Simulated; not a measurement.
# H_i (bond centre, by F) in ScF3 (Pm-3m), charge +1, part 2 of 2

One charge state (+1) of a hydrogen interstitial in ScF3 (Pm-3m), run in a cell of 48 host atoms with 1 H put in.

Plane-wave PAW DFT, r2SCAN; relaxation and single points of a defect supercell at fixed charge in a uniform background.

So far. Step 2 (Geometry, r2SCAN): Among the atoms that came to bonding distance: F46–H49 1.01 Å (from 2.26).

### Step 3. Single point on the relaxed structure

Level of this step: plane-wave PAW DFT, r2SCAN; single point of a charged defect supercell on the structure relaxed with r2SCAN.

This run also reports how far each state near the gap is spread.

The input, qp1.point/input.yaml:

```yaml
crystal:
  checkpoint: "../qp1.relax_smeared.run"
  host: checkpoint
total_charge: 1
basis:
  ecutwfc: 500
  xc_grid: 2
hamiltonian:
  xc: r2scan
kpoints:
  mp_grid: { grid: [1, 1, 1] }
scf:
  occupations: { method: fermi_dirac, width: 0.01 }
  max_iter: 100
output:
  forces: true
  eigenvalues: true
  charged_corrections:
    epsilon: 2.25
    static_epsilon: 8.33
    defect_position: [0.499517, 0.250483, 0.500241]
  eigenstates: { localisation: true }
  populations: true
  band_densities: [{ bands: [v1, v1] }, { bands: [c1, c1] }]
  write_density: true
  write_potential: true
  volumetric_format: npy
checkpoint:
  read: "../qp1.relax_smeared.run"
  write: "../qp1.point.run"
  compress: false
  write_wavefunctions: false
  write_every: 100000
```

Command:

```
$ dft run input.yaml --threads 4 --pin off --max-ram 7536MiB --backend cpu --events-out ev --progress --plain --runs-dir out
```

Numbers of over 12 decimals in the logs are rounded to 6 here.

What it wrote:

```text
[...]
crystal.checkpoint: the structure is that of <dir>, a `relax` run, at its step 20: its result, under r2scan at a charge of 1 e; 49 atoms read, 0 with a starting moment; crystal.structure_sha256 for this input is
[...]
Crystal: 49 atoms, lattice volume = 785.631 Å³
Basis set: ecut = 500 eV, 19889 PW (Γ), exchange–correlation on 144×144×180 points (8 copies of the dense FFT grid, shifted against one another)
Bands: 241, of which v1, the nominal top of the filled ones, is band 192 counted from 1 (191 counted from 0)
Symmetry: 1 space group operations
[...]
k-points: 1
[...]
SCF iter   1: F=—  HF=-54956.704371 eV  |F-HF|=—  |Δ(HF+E_count)|=         —  Δρ=1.36e-6  dr2=2.26e-8  dr2_τ=9.96e-10  ethr=1.86e-11  ⟨swp⟩=3.0  Hψ=599  notcnv=0
[...]
SCF iter   2: F=-54956.704371 eV  HF=-54956.704371 eV  |F-HF|=4.47e-9  |Δ(HF+E_count)|=   6.39e-9  Δρ=8.63e-7  dr2=1.10e-8  dr2_τ=3.97e-10  ethr=5.88e-12  ⟨swp⟩=7.0  Hψ=1110  notcnv=0
SCF 1 converged in 2 iterations: F = -54956.704371 eV  dr2 = 1.10e-8
[...]
SCF converged after 2 iterations
Free energy (F): -54956.704371 eV
[...]
Internal energy: -54956.704371 eV  (E = F + TS)
E sigma→0 (E₀):  -54956.704371 eV
Fermi energy:    2.578759 eV
[...]
--- Forces (eV/Å), atoms counted from 1 ---
  atom   1  Sc     0.00021110     0.00184242     0.00026882
  atom   2  Sc     0.00219126     0.00096808     0.00003020
  [... 2 atoms left out ...]
  atom   5  Sc     0.00095544     0.00569641    -0.00309312
  [... 8 atoms left out ...]
  atom  14  F     -0.00092667     0.00043128     0.00073244
  [... 5 atoms left out ...]
  atom  20  F      0.00201368    -0.00247325    -0.00076106
  [... 7 atoms left out ...]
  atom  28  Sc    -0.00302391    -0.00263617     0.00377785
  [... 5 atoms left out ...]
  atom  34  F      0.00457570     0.00238738     0.00319883
  [... 1 atom left out ...]
  atom  36  F     -0.00296550    -0.00131480    -0.00215728
  atom  37  F     -0.00006050     0.00240687    -0.00160800
  [... 5 atoms left out ...]
  atom  43  F      0.00258869    -0.00110211    -0.00141533
  [... 2 atoms left out ...]
  atom  46  F     -0.00199497     0.00356503     0.00047708
  [... 2 atoms left out ...]
  atom  49  H      0.00206808    -0.00071348    -0.00138651
  max |Σ_I F_I| component: 8.95e-4 eV/Å
--- Charged-cell corrections in eV (Makov–Payne, q = +1.000 e, ε = 2.250 of the electrons, 8.330 with the ions) ---
[...]
E_corr1          = +0.978356  (monopole, q²α_M/2εL)
  F Makov-Payne    = n/a  (the rows are of the electrons' constant alone; dft place-levels tells what screens the charge)
[...]
--- Band table (eV) ---
[...]
--- Löwdin populations: 49 sites ---
  site symbol       q [e]
     0     Sc      9.4312
     1     Sc      9.4362
  [... 2 atoms left out ...]
     4     Sc      9.4362
  [... 8 atoms left out ...]
    13      F      7.4994
  [... 5 atoms left out ...]
    19      F      7.4889
  [... 7 atoms left out ...]
    27     Sc      9.4382
  [... 5 atoms left out ...]
    33      F      7.4934
  [... 1 atom left out ...]
    35      F      7.4939
    36      F      7.4676
  [... 5 atoms left out ...]
    42      F      7.4496
  [... 2 atoms left out ...]
    45      F      7.4057
  [... 2 atoms left out ...]
    48      H      0.5159
  spilling = 0.002179 (of n_electrons = 384.000000)
--- Band densities, each state counted as filled ---
  window                                       electrons  max residual (eV)  cut levels
  bands: [v1, v1]                               2.000000             2.0e-9           0
  bands: [c1, c1]                               2.000000             1.1e-5           0
```

Wall time 6.6 s (4 threads of Intel Xeon Platinum 8259CL at 2.50GHz (Skylake/Cascade Lake), shared host); peak memory 1.3 GiB.

States next to the filling edge at the first k-point, on the run's own zero (eigenstates.tsv). The participation number counts the atoms that a state is spread over, of 49; bands count from 0.

```csv
spin,band,energy (eV),occupation,participation,largest share on,share
both,186,-0.986,2.00,18.1,F24,0.11
both,187,-0.966,2.00,12.5,F22,0.15
both,188,-0.950,2.00,10.4,F7,0.22
both,189,-0.920,2.00,15.0,F18,0.11
both,190,-0.896,2.00,9.5,F40,0.19
both,191,-0.891,2.00,11.7,F17,0.14
both,192,6.044,0.00,6.9,Sc28,0.31
both,193,6.086,0.00,9.9,Sc28,0.24
both,194,6.167,0.00,12.6,Sc28,0.20
both,195,6.207,0.00,8.4,Sc25,0.20
both,196,6.336,0.00,4.6,Sc28,0.43
```

Under r2SCAN at the zone centre alone, the highest filled state is spread over 12 of 49 atoms, and the lowest empty one, 6.94 eV above it, is spread over 7 of 49 atoms.

Valence electrons by atom (Löwdin), nearest atoms first, with the excess over far atoms of the same element, which can also hold differences between inequivalent host sites (the log counts sites from 0):

```csv
atom,distance from the centre (Å),electrons,excess
F14,0.97,7.499,0.012
Sc28,1.16,9.438,0.005
H49,1.59,0.516,-
F46,2.08,7.406,-0.082
F34,2.22,7.493,0.006
F36,2.23,7.494,0.007
F43,2.37,7.450,-0.038
Sc5,3.02,9.436,0.003
```

Smooth density of the highest filled band in the bc plane at fractional x = 0.500, through the centre, with atoms of Sc and F within 0.45 Å of it.

Values in units of 1e-2 Å⁻³, 13 rows by 16 columns, each cell a mean:
```
0.1 0.0 0.0 0.0 0.6 2.9 0.1 0.0 0.0 0.0 0.0 0.0 0.0 0.0 0.0 0.0
0.0 0.0 0.0 0.0 0.5 4.0 0.6 0.0 0.0 0.0 0.1 0.0 0.0 0.0 0.0 0.0
0.0 0.0 0.0 0.0 0.0 0.0 0.0 0.0 0.0 0.0 0.2 0.2 0.0 0.0 0.0 0.0
0.0 0.0 0.0 0.0 0.0 0.0 0.0 0.0 0.0 0.0 0.0 0.0 0.0 0.0 0.0 0.0
0.0 0.0 0.0 0.0 0.0 0.0 0.0 0.0 0.0 0.0 0.0 0.0 0.0 0.0 0.0 0.0
0.0 0.0 0.0 0.0 0.0 0.0 0.0 0.0 0.0 0.0 0.1 0.1 0.0 0.0 0.0 0.0
0.0 0.0 0.0 0.0 0.0 0.0 0.0 0.0 0.0 0.0 0.0 0.0 0.0 0.0 0.0 0.0
0.0 0.0 0.0 0.0 0.0 0.0 0.0 0.0 0.0 0.0 0.0 0.0 0.0 0.0 0.0 0.0
0.0 0.0 0.0 0.0 0.0 0.0 0.0 0.0 0.0 0.0 0.1 0.0 0.0 0.0 0.0 0.0
2.0 0.0 0.0 0.0 0.0 0.0 0.0 0.0 0.0 0.0 0.0 0.0 0.0 0.0 0.0 0.9
0.1 0.0 0.0 0.0 0.0 0.5 0.0 0.0 0.0 0.0 0.0 0.0 0.0 0.0 0.0 0.0
0.0 0.0 0.0 0.0 0.0 0.0 0.0 0.0 0.0 0.0 0.0 0.0 0.0 0.0 0.0 0.0
0.5 0.0 0.0 0.0 0.0 0.0 0.0 0.0 0.0 0.0 0.0 0.0 0.0 0.0 0.0 0.4
```
Columns run along b (9.0 Å), rows up along c (11.4 Å). Atoms in or near the plane, at fractional coordinates: Sc at (0.17, 0.09), Sc at (0.50, 0.25), Sc at (0.83, 0.42), F at (0.33, 0.17), F at (0.66, 0.34), F at (0.00, 0.00), F at (0.00, 0.25), F at (0.31, 0.42), F at (0.67, 0.09), Sc at (0.17, 0.60), Sc at (0.51, 0.75), Sc at (0.83, 0.92), F at (0.33, 0.67), F at (0.67, 0.84) and more.

Smooth density of the lowest empty band in the bc plane at fractional x = 0.500, through the centre, with atoms of Sc and F within 0.45 Å of it.

Values in Å⁻³, 13 rows by 16 columns, each cell a mean:
```
0.00 0.00 0.01 0.01 0.00 0.00 0.00 0.00 0.00 0.00 0.01 0.03 0.09 0.13 0.04 0.01
0.01 0.00 0.00 0.00 0.00 0.00 0.00 0.01 0.01 0.00 0.00 0.00 0.03 0.13 0.07 0.03
0.01 0.00 0.00 0.00 0.00 0.01 0.03 0.06 0.07 0.01 0.00 0.00 0.00 0.02 0.01 0.00
0.00 0.01 0.02 0.01 0.00 0.01 0.01 0.07 0.13 0.08 0.02 0.00 0.00 0.00 0.00 0.01
0.03 0.06 0.12 0.04 0.01 0.01 0.00 0.01 0.03 0.00 0.00 0.00 0.00 0.00 0.00 0.00
0.01 0.05 0.30 0.27 0.11 0.01 0.00 0.00 0.00 0.00 0.00 0.00 0.00 0.01 0.00 0.00
0.01 0.01 0.08 0.04 0.01 0.01 0.00 0.00 0.00 0.00 0.00 0.02 0.03 0.09 0.02 0.01
0.00 0.00 0.00 0.00 0.00 0.00 0.00 0.00 0.00 0.00 0.00 0.02 0.09 0.15 0.08 0.02
0.00 0.00 0.00 0.00 0.00 0.01 0.01 0.04 0.05 0.00 0.00 0.00 0.01 0.07 0.02 0.01
0.00 0.00 0.00 0.00 0.00 0.01 0.06 0.13 0.15 0.06 0.01 0.00 0.00 0.00 0.00 0.00
0.00 0.00 0.03 0.01 0.00 0.00 0.00 0.04 0.09 0.03 0.01 0.00 0.00 0.00 0.00 0.00
0.01 0.06 0.09 0.06 0.02 0.00 0.00 0.00 0.01 0.00 0.00 0.00 0.00 0.00 0.00 0.00
0.00 0.00 0.06 0.05 0.03 0.01 0.00 0.00 0.00 0.00 0.00 0.00 0.01 0.02 0.00 0.00
```
Columns run along b (9.0 Å), rows up along c (11.4 Å). Atoms in or near the plane, at fractional coordinates: Sc at (0.17, 0.09), Sc at (0.50, 0.25), Sc at (0.83, 0.42), F at (0.33, 0.17), F at (0.66, 0.34), F at (0.00, 0.00), F at (0.00, 0.25), F at (0.31, 0.42), F at (0.67, 0.09), Sc at (0.17, 0.60), Sc at (0.51, 0.75), Sc at (0.83, 0.92), F at (0.33, 0.67), F at (0.67, 0.84) and more.

Electrostatic potential energy in the bc plane at fractional x = 0.500, through the centre, with atoms of Sc and F within 0.45 Å of it. With pseudopotentials it is smooth inside the atoms' cores, unlike the true potential.

Values in eV, 13 rows by 16 columns, each cell a mean:
```
-19   0   5   3 -14 -25  -2   9   9   8   6  -5 -37 -47 -21 -11
  6   9   9   9   0 -21 -12   2   4  -2 -23 -14 -18 -40 -28  -3
-14   6   9   9   8   4 -10 -35 -32 -10 -22 -20   4   2   0 -19
-32  -6   3   6  -5 -13  -7 -34 -49 -22   1   7   9   9   7 -16
 -1 -19 -33 -15 -15 -34 -14   2  -3  -5 -14  -1   9   9   9   7
 -9 -17 -46 -37  -7   4   7   8   8   1 -30 -30   3   6   7  -7
-37  -8  -2  -4  -5  -3   7   9   9   9   5  -3 -16 -20  -5 -25
  2   7   8   7 -10 -32  -7   6   7   5  -4  -5 -34 -57 -36  -4
  4   8   9   9   8   2  -4 -13  -8  -9 -37 -27  -3 -14 -12  -5
-34   0   8   8   5   1 -11 -49 -53 -20  -3   0   8   7   4 -31
-10  -6  -6   0 -20 -37 -15 -12 -27 -14   0   7   9   9   9   3
  1 -24 -53 -39  -9  -9  -1   7   5  -6 -34 -18   7   8   9   7
-26  -9 -28 -32  -9   4   8   9   9   7  -8 -13  -3  -1   2 -27
```
Columns run along b (9.0 Å; values clipped at the 3rd and 97th percentile), rows up along c (11.4 Å). Atoms in or near the plane, at fractional coordinates: Sc at (0.17, 0.09), Sc at (0.50, 0.25), Sc at (0.83, 0.42), F at (0.33, 0.17), F at (0.66, 0.34), F at (0.00, 0.00), F at (0.00, 0.25), F at (0.31, 0.42), F at (0.67, 0.09), Sc at (0.17, 0.60), Sc at (0.51, 0.75), Sc at (0.83, 0.92), F at (0.33, 0.67), F at (0.67, 0.84) and more.

From the caveats of place-levels on the r2SCAN run of this state at the zone centre alone, each cut to its opening words:

- charge +1: it parts from the run at its places by a charge that spreads by about 3.5 Å along one vector (1.4 Å or more is wide), by its potential at epsilon 2.25, taken [...]
- charge +1: its only k-point is the zone centre, where a defect's energies can be off by tenths of an eV or more
- charge +1: its alignment with the host at atomic sites is doubtful: the mean over the far sites moves by -0.0778 eV from their farther parts to their nearer, more than [...]
- charge +1: its displacements don't fall off away from the defect: farther atoms stand 0.057 Å off the host's places

### Step 4. What came out

```yaml
charge: +1
total_moment: none, the run has no spin polarisation
energy_gained_in_the_first_finished_relaxation_of_this_state_as_set_up: 14.58 eV, from the start as set up
largest_displacement_from_the_places_given_at_the_start: 1.60 Å
neighbours_of_h49: F 1.01, F 1.40, Sc 2.32, F 2.54, F 2.81, F 2.82 Å
highest_filled_state_at_the_first_k_point: spread over 12 of 49 atoms
lowest_empty_state_at_the_first_k_point: 6.94 eV above it, spread over 7 of 49 atoms
```

In words: At charge +1 the cell relaxes by 14.58 eV from its start (a figure that depends in part on that start) in its first finished relaxation; after the last one (r2SCAN) atoms stand up to 1.60 Å from the places given at the start; at the first k-point the highest filled state is spread over 12 of 49 atoms and the lowest empty one lies 6.94 eV above it. place-levels (r2SCAN) holds charge +1 at 0 μB. The energy fell by 14.578 eV from the randomly displaced start; against the sites as typed, H49 ends farthest off, by 1.60 Å, once the mean shift is taken out. H49 ends 1.59 Å from where it was put, so the defect's name tells the start alone. Against a neutral run at the same places, place-levels reads the difference in charge as wide (3.45 Å where it is widest against the cell, wide from 1.40 Å); the carrier so read can be that of either run. Limits: sampling at the zone centre alone can move energies of charged and open-shell states by tenths of an eV or more in cells of this size; r2SCAN makes the gap too small and tends to spread out bound carriers.

[Logs are printed without paths, hosts, clocks, repeated set-up lines and the standing remarks that a program may print on its own settings, such as how far it seeks lower states.]

[Hosts, paths, dates, database ids (printed as entryN), source tags and the programs' standing remarks are cut or masked in the printed files.]

[A defect's name tells the site on which it was built; relaxed atoms can leave that site.]

[For some hosts the program warned that the k-mesh of the response run may be too coarse for force constants and the static dielectric constant; such warnings are not shown here.]
